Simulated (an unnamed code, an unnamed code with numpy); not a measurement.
# ZnBr2: the band gap under zero-point and thermal motion, part 4 of 6

How does the gap of ZnBr2 change when the atoms vibrate? The cell was relaxed beforehand at this level; its volume lies 17.0 % under that of the starting entry.

unnamed code; DFT PBEsol, scalar-relativistic, plane waves, PAW; PAW set soft_1.

So far, gap on the ground-state mesh (eV): step 2 (tight relaxation) 3.20; step 3 (curvature at the band edges) 3.20; step 5 (phonons) 3.21. Also highest frequency (cm⁻¹): step 5 205.

### Step 7. Thermal line, sign 1

All modes are displaced at once by their r.m.s. amplitudes at 0 K with random signs.

Input file input.yaml:

```yaml
crystal:
  lattice:
    - [9.6333744102, -5.573046216, -0.6213342903]
    - [9.6333744102, 5.573046216, -0.6213342903]
    - [-1.7168275368, 0.0, 6.6568150766]
  atoms:
    - { symbol: Zn, position: [-0.0055082718, -0.001115882, -0.0058368565] }
    - { symbol: Zn, position: [0.3311124212, 0.0025455802, -0.0095134796] }
    - { symbol: Zn, position: [0.671681683, -0.0057647981, -0.0041464404] }
    - { symbol: Zn, position: [-0.0005300799, 0.3269832665, -0.011854218] }
    - { symbol: Zn, position: [0.330883503, 0.340043719, 0.0184047422] }
    - { symbol: Zn, position: [0.6580802619, 0.3364686373, -0.0092706831] }
    - { symbol: Zn, position: [0.0076313009, 0.6686389253, 0.0041754182] }
    - { symbol: Zn, position: [0.3278790321, 0.6833651882, -0.0005943951] }
    - { symbol: Zn, position: [0.6725795008, 0.6646409638, 0.0047306426] }
    - { symbol: Br, position: [0.0893826222, 0.0822928924, 0.7703459625] }
    - { symbol: Br, position: [0.4169230706, 0.0903163654, 0.7714811188] }
    - { symbol: Br, position: [0.7505774335, 0.0800420427, 0.7741261358] }
    - { symbol: Br, position: [0.085963211, 0.4168393549, 0.7697955937] }
    - { symbol: Br, position: [0.4171756246, 0.4294368683, 0.7866611789] }
    - { symbol: Br, position: [0.7536856013, 0.4182715539, 0.7729126728] }
    - { symbol: Br, position: [0.0812495839, 0.745113002, 0.7660520061] }
    - { symbol: Br, position: [0.4221979174, 0.7479068101, 0.7806137663] }
    - { symbol: Br, position: [0.7616754042, 0.7423515858, 0.7790523469] }
    - { symbol: Br, position: [0.2492241804, 0.2478157443, 0.2155414102] }
    - { symbol: Br, position: [0.5774715741, 0.2436269383, 0.2310997261] }
    - { symbol: Br, position: [0.911786966, 0.2516639808, 0.2149618355] }
    - { symbol: Br, position: [0.2487202502, 0.5842474149, 0.2368423958] }
    - { symbol: Br, position: [0.5834383513, 0.5800073516, 0.2264243328] }
    - { symbol: Br, position: [0.9125945772, 0.5797646339, 0.2253246128] }
    - { symbol: Br, position: [0.250803491, 0.9097234068, 0.2304536603] }
    - { symbol: Br, position: [0.5810625911, 0.9202280527, 0.2276958191] }
    - { symbol: Br, position: [0.9111329362, 0.9174193551, 0.2319931608] }
kpoints:
  mp_grid: { grid: [2, 2, 2] }
hamiltonian:
  xc: pbesol
  pseudopotentials: { kind: paw, paw: { folder: soft_1 }, xc_functional: pbe }
scf:
  occupations: { method: gaussian, width: 0.01 }
  n_extra_bands: 8
output:
  forces: true
  stress: true
  eigenvalues: true
  eigenstates:
    kpoints: [[0.633530255, 0.633530255, 0.687271821], [0.5, 0.5, 0.0]]
```

Command:

```console
dft run input.yaml --threads 4 --pin off --max-ram 10240MiB --backend cpu --events-out ev --progress --plain --runs-dir out
```

Numbers of over 12 decimals in the logs are rounded to 6 here.

What it wrote:

```text
[...]
Crystal: 27 atoms, lattice volume = 702.882 Å³
Basis set: ecut = 420 eV, 13773 PW (Γ), exchange–correlation on 150×150×96 points (8 copies of the dense FFT grid, shifted against one another)
Bands: 125, of which v1, the nominal top of the filled ones, is band 117 counted from 1 (116 counted from 0)
Symmetry: 1 space group operations
[...]
k-points: 8
[...]
SCF iter   1: F=—  HF=-78817.609161 eV  |F-HF|=—  |Δ(HF+E_count)|=         —  Δρ=7.02e-2  dr2=3.70e1  ethr=3.10e-3  ⟨swp⟩=6.6  Hψ=4810  notcnv=0
[...]
SCF iter  11: F=-78806.532602 eV  HF=-78806.532601 eV  |F-HF|=2.23e-7  |Δ(HF+E_count)|=   1.51e-7  Δρ=4.02e-6  dr2=8.70e-8  ethr=4.27e-11  ⟨swp⟩=9.8  Hψ=5707  notcnv=0
SCF 1 converged in 11 iterations: F = -78806.532602 eV  dr2 = 8.70e-8
[...]
SCF converged after 11 iterations
Free energy (F): -78806.532602 eV
[...]
Internal energy: -78806.532602 eV  (E = F + TS)
E sigma→0 (E₀):  -78806.532602 eV
Fermi energy:    4.855864 eV
[...]
--- Forces (eV/Å), atoms counted from 1 ---
  atom   1  Zn     0.09362607    -0.03411688     0.13184262
  atom   2  Zn     0.18526342    -0.21130239     0.08820473
  atom   3  Zn    -0.25552665     0.21956183     0.08844494
  atom   4  Zn     0.26383466     0.19318162     0.03483880
  atom   5  Zn     0.16908229    -0.07371829    -0.32679788
  atom   6  Zn     0.08282616    -0.07491153     0.24549554
  atom   7  Zn    -0.38756643    -0.07785888     0.18251146
  atom   8  Zn    -0.37384397    -0.39125375     0.15414272
  atom   9  Zn    -0.03485123     0.04245677     0.16890288
  atom  10  Br    -0.27584101    -0.05294024     0.00098739
  atom  11  Br    -0.00626104    -0.17980214     0.05545737
  atom  12  Br     0.21610340     0.08939598    -0.06555410
  atom  13  Br     0.09488342    -0.03618839     0.23264472
  atom  14  Br    -0.27195290    -0.04380518    -0.10053587
  atom  15  Br    -0.12904178    -0.00397609    -0.13149628
  atom  16  Br     0.41864087     0.11190952     0.15664106
  atom  17  Br     0.36607948     0.16328029    -0.25562013
  atom  18  Br     0.03309662     0.30663392    -0.05216956
  atom  19  Br    -0.42155047     0.09747509     0.34076323
  atom  20  Br     0.35143604    -0.01453130    -0.22523858
  atom  21  Br    -0.27186936    -0.19782883     0.01556466
  atom  22  Br    -0.03133493     0.11120194    -0.17369576
  atom  23  Br    -0.00694014     0.02565682     0.00051897
  atom  24  Br     0.17489022    -0.15242888    -0.03043979
  atom  25  Br     0.09653023     0.41437724    -0.14659544
  atom  26  Br    -0.25082391    -0.06787015    -0.23791280
  atom  27  Br     0.17112732    -0.16258415    -0.15093921
  max |Σ_I F_I| component: 3.43e-5 eV/Å
--- Stress (GPa, compression-positive) ---
        0.052498       0.004413      -0.222091
        0.004413       0.050264      -0.095832
       -0.222091      -0.095832      -0.105601
  P = ⅓ Tr σ = -0.0009 GPa (-0.009 kbar)
--- Band table (eV; the first three rows and the last of 8) ---
  k-point 0: bands = [... 113 lower, 3.0994, 3.1664, 3.2142, 3.2229, 6.4110, 6.9804, 7.1266, 7.1819, ... 4 higher]
  k-point 1: bands = [... 113 lower, 3.1710, 3.1791, 3.2437, 3.2682, 6.8289, 6.9477, 7.0376, 7.1243, ... 4 higher]
  k-point 2: bands = [... 113 lower, 3.0437, 3.0663, 3.1920, 3.2034, 6.8606, 7.1238, 7.2050, 7.3741, ... 4 higher]
  k-point 7: bands = [... 113 lower, 2.9711, 3.0021, 3.2050, 3.2661, 6.8593, 7.0770, 7.1821, 7.2069, ... 4 higher]
```

It took 33 s on 4 threads of Arm Neoverse V1, shared host; peak memory 2.4 GiB; 2.1 min of CPU time.

This step gave:

| Property | Result |
| --- | --- |
| free energy | -78806.5326 eV |
| pressure | -9.46e-4 GPa |
| energy per atom | -2918.7605 eV |

From the run's Fermi level; bands 1 to 117 are filled. Levels at the listed points:

```
    k1      k2      k3  band 115 (eV)  band 116 (eV)  band 117 (eV)  band 118 (eV)  band 119 (eV)  band 120 (eV)
0.6335  0.6335  0.6873         -1.849         -1.698         -1.573          1.846          2.141          2.236
   0.5     0.5       0         -1.715         -1.661         -1.591          1.564           2.42          2.546
```

Force (size) by element, in eV/Å:

```
element  atoms   mean  spread (r.m.s.)  least  largest
     Zn      9  0.329            0.117  0.165    0.563
     Br     18  0.308            0.124  0.027    0.551
```

The atoms with the largest values:

```
atom        x, y, z (Å)           force (eV/Å)
 Zn8  9.74, 1.98, -0.63  -0.374, -0.391, 0.154
Br19  4.42, -0.01, 1.13   -0.422, 0.097, 0.341
Br17   9.93, 1.82, 4.47   0.366, 0.163, -0.256
Br16   6.65, 3.70, 4.59    0.419, 0.112, 0.157
Br25  10.78, 3.67, 0.81   0.097, 0.414, -0.147
 Zn7  6.51, 3.68, -0.39  -0.388, -0.078, 0.183
Br20  7.51, -1.86, 1.03  0.351, -0.015, -0.225
 Zn5  6.43, 0.05, -0.29  0.169, -0.074, -0.327
```

The run ends at a pressure of 0.00 GPa, with forces up to 0.56 eV/Å.

### Step 8. Displaced supercell, sign -1

The mirror configuration, which cancels the odd orders.

Input file input.yaml:

```yaml
crystal:
  lattice:
    - [9.6333744102, -5.573046216, -0.6213342903]
    - [9.6333744102, 5.573046216, -0.6213342903]
    - [-1.7168275368, 0.0, 6.6568150766]
  atoms:
    - { symbol: Zn, position: [0.0055082718, 0.001115882, 0.0058368565] }
    - { symbol: Zn, position: [0.3355542454, -0.0025455802, 0.0095134796] }
    - { symbol: Zn, position: [0.6616516503, 0.0057647981, 0.0041464404] }
    - { symbol: Zn, position: [0.0005300799, 0.3396834002, 0.011854218] }
    - { symbol: Zn, position: [0.3357831636, 0.3266229476, -0.0184047422] }
    - { symbol: Zn, position: [0.6752530714, 0.3301980294, 0.0092706831] }
    - { symbol: Zn, position: [-0.0076313009, 0.664694408, -0.0041754182] }
    - { symbol: Zn, position: [0.3387876346, 0.6499681451, 0.0005943951] }
    - { symbol: Zn, position: [0.6607538325, 0.6686923696, -0.0047306426] }
    - { symbol: Br, position: [0.0829955862, 0.090085316, 0.7801536693] }
    - { symbol: Br, position: [0.4221218044, 0.082061843, 0.779018513] }
    - { symbol: Br, position: [0.7551341082, 0.0923361657, 0.776373496] }
    - { symbol: Br, position: [0.0864149974, 0.4222055201, 0.7807040381] }
    - { symbol: Br, position: [0.4218692505, 0.4096080067, 0.7638384529] }
    - { symbol: Br, position: [0.7520259404, 0.4207733212, 0.777586959] }
    - { symbol: Br, position: [0.0911286245, 0.7605985398, 0.7844476257] }
    - { symbol: Br, position: [0.4168469576, 0.7578047316, 0.7698858655] }
    - { symbol: Br, position: [0.7440361375, 0.7633599559, 0.7714472849] }
    - { symbol: Br, position: [0.2450642779, 0.246472714, 0.233958958] }
    - { symbol: Br, position: [0.5834835509, 0.25066152, 0.2184006421] }
    - { symbol: Br, position: [0.9158348256, 0.2426244774, 0.2345385327] }
    - { symbol: Br, position: [0.2455682081, 0.5767077101, 0.2126579724] }
    - { symbol: Br, position: [0.5775167737, 0.5809477733, 0.2230760354] }
    - { symbol: Br, position: [0.9150272144, 0.581190491, 0.2241757554] }
    - { symbol: Br, position: [0.2434849673, 0.9178983848, 0.2190467079] }
    - { symbol: Br, position: [0.5798925338, 0.9073937389, 0.2218045491] }
    - { symbol: Br, position: [0.9164888554, 0.9102024365, 0.2175072074] }
kpoints:
  mp_grid: { grid: [2, 2, 2] }
hamiltonian:
  xc: pbesol
  pseudopotentials: { kind: paw, paw: { folder: soft_1 }, xc_functional: pbe }
scf:
  occupations: { method: gaussian, width: 0.01 }
  n_extra_bands: 8
output:
  forces: true
  stress: true
  eigenvalues: true
  eigenstates:
    kpoints: [[0.633530255, 0.633530255, 0.687271821], [0.5, 0.5, 0.0]]
```

What it wrote:

```text
[...]
Crystal: 27 atoms, lattice volume = 702.882 Å³
Basis set: ecut = 420 eV, 13773 PW (Γ), exchange–correlation on 150×150×96 points (8 copies of the dense FFT grid, shifted against one another)
Bands: 125, of which v1, the nominal top of the filled ones, is band 117 counted from 1 (116 counted from 0)
Symmetry: 1 space group operations
[...]
k-points: 8
[...]
k-point 0: bands = [... 113 lower, 3.1119, 3.1541, 3.1909, 3.2197, 6.4632, 7.0421, 7.1379, 7.2279, ... 4 higher]
  k-point 1: bands = [... 113 lower, 3.1763, 3.1916, 3.2295, 3.2443, 6.9295, 7.0166, 7.0808, 7.1294, ... 4 higher]
  k-point 2: bands = [... 113 lower, 3.0533, 3.0742, 3.1901, 3.2121, 6.9306, 7.2097, 7.2406, 7.4275, ... 4 higher]
  k-point 7: bands = [... 113 lower, 3.0118, 3.0185, 3.1991, 3.2644, 6.9132, 7.1609, 7.2407, 7.2466, ... 4 higher]
[key lines of the parts left out:]
SCF converged after 12 iterations
Free energy (F): -78806.548099 eV
Fermi energy:    4.869849 eV
P = ⅓ Tr σ = 0.4705 GPa (4.705 kbar)
```

Elapsed: 34 s, on 4 threads; peak memory 2.4 GiB; 2.2 min of CPU time.

This step gave:

| Quantity | Value |
| --- | --- |
| free energy | -78806.5481 eV |
| pressure | 0.4705 GPa |
| energy per atom | -2918.7610 eV |

From the run's Fermi level; bands 1 to 117 are filled. Levels at the listed points:

```
    k1      k2      k3  band 115 (eV)  band 116 (eV)  band 117 (eV)  band 118 (eV)  band 119 (eV)  band 120 (eV)
0.6335  0.6335  0.6873         -1.858         -1.711         -1.594          1.877          2.201          2.273
   0.5     0.5       0         -1.723         -1.669         -1.616          1.594          2.528           2.57
```

The run ends at a pressure of 0.47 GPa, with forces up to 0.57 eV/Å.

### Step 9. The gap's renormalisation

Each thermal configuration displaces all atoms of the supercell along all modes at once, with r.m.s. amplitudes and random signs, and is paired with its mirror image. A pair's edges are averaged and taken against the cell at rest. The pairs give the spread. Only the first pair of displaced runs is shown.

This step: DFT PBEsol, scalar-relativistic, plane waves, PAW; PAW set soft_1 (unnamed code with numpy post-processing).

Numbers from this step:

| Property | Result |
| --- | --- |
| gap at rest | 3.199 eV |
| modes left out | 0 |
| atoms | 27 |
| zero point renormalisation | -31.4 meV |
| Fröhlich term left out | -142.3 meV at 0 K: isotropic Froehlich term of the waves longer than the supercell, not in the shifts above |

Fixed cell; edges from the mean electrostatic potential; means over the degenerate sets; no Froehlich term for waves longer than the supercell; rows above 0 K are left out, by a rule for cells under 30 atoms. Renormalisation, by row:

```
T (K)  pairs of lines  gap shift (meV)  standard error (meV)  valence edge (meV)  conduction edge (meV)  potential energy (meV/atom)  harmonic value (meV/atom)  pressure change (GPa)
    0               4            -31.4                   5.1                26.8                   -4.6                        10.32                      10.25                    0.2
```

[end of part 4 of 6]

[Launcher and loader lines and one remark on files are left out of these logs.]

[Logs are printed without paths, hosts, clocks, repeated set-up lines and the standing remarks that a program may print on its own settings, such as how far it seeks lower states.]

[Hosts, paths, dates, database ids (printed as entryN), source tags and the programs' standing remarks are cut or masked in the printed files.]
